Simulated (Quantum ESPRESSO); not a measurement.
The Al K edge of atom 2 in DyAlO3 (Pm-3m), with 6 O at 1.86 Å (octahedral, site symmetry m-3m), was computed in 2 ways: full core hole (charged cell) and no core hole. Program and functional: Quantum ESPRESSO XSpectra, LDA, without spin-orbit coupling, Lorentzian half width 0.3 eV up to 4 eV, rising linearly to 2.5 eV at 25 eV; cells of 5 and 10 atoms (the run without a hole in the smaller).

Each run is counted from its own lowest empty level or Fermi level and scaled to a mean of 1 over its first 20 eV. (XSpectra's own axis starts at xe0, in the gap; it has been shifted.)

| E (eV) | run 1 | run 2 |
| --- | --- | --- |
| -2.00 | 0.02 | 0.01 |
| -1.25 | 0.02 | 0.01 |
| -0.50 | 0.03 | 0.02 |
| 0.25 | 0.03 | 0.02 |
| 1.00 | 0.04 | 0.02 |
| 1.75 | 0.07 | 0.03 |
| 2.50 | 0.15 | 0.06 |
| 3.25 | 0.20 | 0.06 |
| 4.00 | 0.29 | 0.08 |
| 4.75 | 0.46 | 0.10 |
| 5.50 | 0.96 | 0.16 |
| 6.25 | 1.68 | 0.28 |
| 7.00 | 2.39 | 0.47 |
| 7.75 | 3.28 | 0.75 |
| 8.50 | 3.10 | 0.98 |
| 9.25 | 1.98 | 1.31 |
| 10.00 | 1.37 | 1.70 |
| 10.75 | 1.14 | 1.88 |
| 11.50 | 1.06 | 1.96 |
| 12.25 | 1.03 | 1.91 |
| 13.00 | 0.94 | 1.90 |
| 13.75 | 0.82 | 1.86 |
| 14.50 | 0.77 | 1.69 |
| 15.25 | 0.76 | 1.51 |
| 16.00 | 0.77 | 1.44 |
| 16.75 | 0.77 | 1.44 |
| 17.50 | 0.74 | 1.44 |
| 18.25 | 0.70 | 1.39 |
| 19.00 | 0.65 | 1.30 |
| 19.75 | 0.61 | 1.20 |
| 20.50 | 0.59 | 1.12 |
| 21.25 | 0.59 | 1.05 |
| 22.00 | 0.60 | 1.01 |
| 22.75 | 0.62 | 0.99 |
| 23.50 | 0.62 | 1.01 |
| 24.25 | 0.62 | 1.02 |
| 25.00 | 0.61 | 1.03 |
| 25.75 | 0.60 | 1.01 |
| 26.50 | 0.61 | 0.98 |
| 27.25 | 0.61 | 0.95 |
| 28.00 | 0.61 | 0.93 |
| 28.75 | 0.61 | 0.93 |
| 29.50 | 0.60 | 0.93 |
| 30.25 | 0.59 | 0.93 |
| 31.00 | 0.58 | 0.93 |
| 31.75 | 0.57 | 0.93 |

Question: Which run is which?

Run 1: full core hole (charged cell) (area from −2 to 6 eV 1.9, main maxima 8.1 eV (3.41)). Run 2: no core hole (area from −2 to 6 eV 0.5, main maxima 11.5 eV (1.96)). With each curve scaled to its own mean, the area from −2 to 6 eV with the hole is 1.9 against 0.5, and the centre of weight from −1 to 20 eV moves by -2.9 eV: the hole pulls the absorber's empty states down.

Wall times in the study that this comes from, which may hold more runs than are used here (LDA, DyAlO3, cutoff 47 Ry), on shared hosts:

| program | run | atoms | k-mesh | core hole | hardware | wall time |
| --- | --- | --- | --- | --- | --- | --- |
| Quantum ESPRESSO's pw.x | SCF | 5 | 7×7×7 | – | 4 MPI ranks of Intel Xeon 6975P-C (Granite Rapids) | 5.3 s |
| Quantum ESPRESSO's xspectra.x | a stored spectrum broadened anew | 5 | 6×6×6 | – | 1 thread of Intel Xeon 6975P-C (Granite Rapids) | 2.5 s |
| Quantum ESPRESSO's pw.x | SCF | 10 | 5×5×5 | FCH | 4 MPI ranks of Intel Xeon 6975P-C (Granite Rapids) | 17 s |
| Quantum ESPRESSO's xspectra.x | a stored spectrum broadened anew | 10 | 6×6×6 | FCH | 1 thread of Intel Xeon 6975P-C (Granite Rapids) | 2.6 s |

Each time is that of one step. Some steps read the files of earlier runs, which need not all be listed here.

[Hosts, paths, dates, database ids (printed as entryN), source tags and the programs' standing remarks are cut or masked in the printed files.]

[Lists of maxima count a maximum above −3 eV only where it reaches 4 % of the highest in the window and stands out from its surroundings by 2 % of it (1.5 % where it reaches 55 %); shoulders and weaker maxima are passed over, and of the rest the first, up to two pre-edge ones and the few strongest are named.]

[This study's Quantum ESPRESSO runs used version 7.5.]
